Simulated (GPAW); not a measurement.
Consider CdPS3 (R3).

```xyz
10
Lattice="3.1120 1.7967 6.4967 -3.1120 1.7967 6.4967 0.0000 -3.5934 6.4967" Properties=species:S:1:pos:R:3 pbc="T T T"
Cd    0.0000    0.0000   13.0839
Cd    0.0000    0.0000    6.4142
S    -0.9299    1.8873   11.3126
S     2.0994   -0.1383   11.3126
S    -1.1695   -1.7489   11.3126
S     0.9268   -1.8596    8.1877
S    -2.0738    0.1272    8.1877
S     1.1471    1.7324    8.1877
P     0.0000    0.0000   18.3667
P     0.0000    0.0000    1.1044
```

Absorber: atom 3, with 1 P at 2.02 Å (terminal, site symmetry 1). Method: GPAW, LDA, full core hole (charged cell), 10-atom cell with 6.2 Å between holes, 3×3×3 k points, dipole transitions, Gaussian full width 0.9 eV up to 4 eV, rising linearly to 3.5 eV at 25 eV.

Where do the maxima of the S K edge fall?

Main maxima up to 24 eV above the zero (height): 1.0 eV (2.77), 3.8 eV (0.89), 5.0 eV (0.83), 7.5 eV (1.17) and 19.5 eV (0.98). A K edge sees empty p states on the absorber. The total-energy difference plus the lowest empty eigenvalue puts the zero at 2474.04 eV. One term is added: -16.82 eV, since the hole is spin-paired here and a spin-polarised one costs that much less in the free atom (computed apart). The photon energy is then 2457.22 eV. The functional and the charged cell's background leave an error in such absolute values: in the free atom LDA prices this hole 9.1 eV below PBE (computed apart), and PBE is itself good to a few eV.

The S K spectrum (energy from the lowest empty level; intensity scaled to a mean of 1 over the first 20 eV; polarised curves are means over the symmetry-equivalent atoms):

```tsv
E (eV)	isotropic	ε ⊥ c	ε ∥ c
-2.0	0.00	0.00	0.00
-1.0	0.00	0.00	0.00
0.0	0.37	0.43	0.25
1.0	2.77	3.57	1.16
2.0	1.53	1.39	1.80
3.0	0.98	0.99	0.95
4.0	0.85	1.01	0.54
5.0	0.83	0.87	0.75
6.0	0.69	0.73	0.60
7.0	1.07	1.12	0.97
8.0	1.14	1.11	1.20
9.0	1.10	1.15	1.01
10.0	0.94	0.96	0.91
11.0	0.79	0.75	0.86
12.0	0.64	0.58	0.76
13.0	0.65	0.62	0.72
14.0	0.78	0.77	0.79
15.0	0.85	0.86	0.83
16.0	0.89	0.90	0.86
17.0	0.88	0.91	0.83
18.0	0.91	0.95	0.83
19.0	0.97	1.03	0.86
20.0	0.97	1.03	0.85
21.0	0.92	0.96	0.84
22.0	0.87	0.90	0.81
23.0	0.86	0.89	0.81
24.0	0.87	0.89	0.84
25.0	0.88	0.87	0.89
26.0	0.89	0.85	0.95
27.0	0.89	0.85	0.98
28.0	0.89	0.85	0.97
29.0	0.88	0.85	0.93
30.0	0.88	0.86	0.91
31.0	0.89	0.87	0.92
```

The crystal has 2 inequivalent S sites and not all are shown here, while a measurement adds them all. The holes are only 6.2 Å apart, so the shape is probably not converged with cell size; no larger cell was run here. The mesh is coarse (0.40 Å⁻¹ between points), so small maxima may be mesh ripples. The structure is a published determination, not relaxed.

Run times and hardware (GPAW, LDA, CdPS3, 10 atoms, k-mesh 3×3×3, cutoff 430 eV), all on 4 MPI ranks of Intel Xeon Platinum 8488C (Sapphire Rapids), shared host:

| run | spectrum's k-mesh | empty bands | core hole | wall time |
| --- | --- | --- | --- | --- |
| SCF | – | – | – | 20 s |
| core-level spectrum | 3×3×3 | 132 | FCH | 51 s |

[Banner, clock and machine lines of the logs are left out without a mark of their own.]

[Logs are printed without paths, hosts, clocks, repeated set-up lines and the standing remarks that a program may print on its own settings, such as how far it seeks lower states.]

[Hosts, paths, dates, database ids (printed as entryN), source tags and the programs' standing remarks are cut or masked in the printed files.]

[Lists of maxima count a maximum above −3 eV only where it reaches 4 % of the highest in the window and stands out from its surroundings by 2 % of it (1.5 % where it reaches 55 %); shoulders and weaker maxima are passed over, and of the rest the first, up to two pre-edge ones and the few strongest are named.]
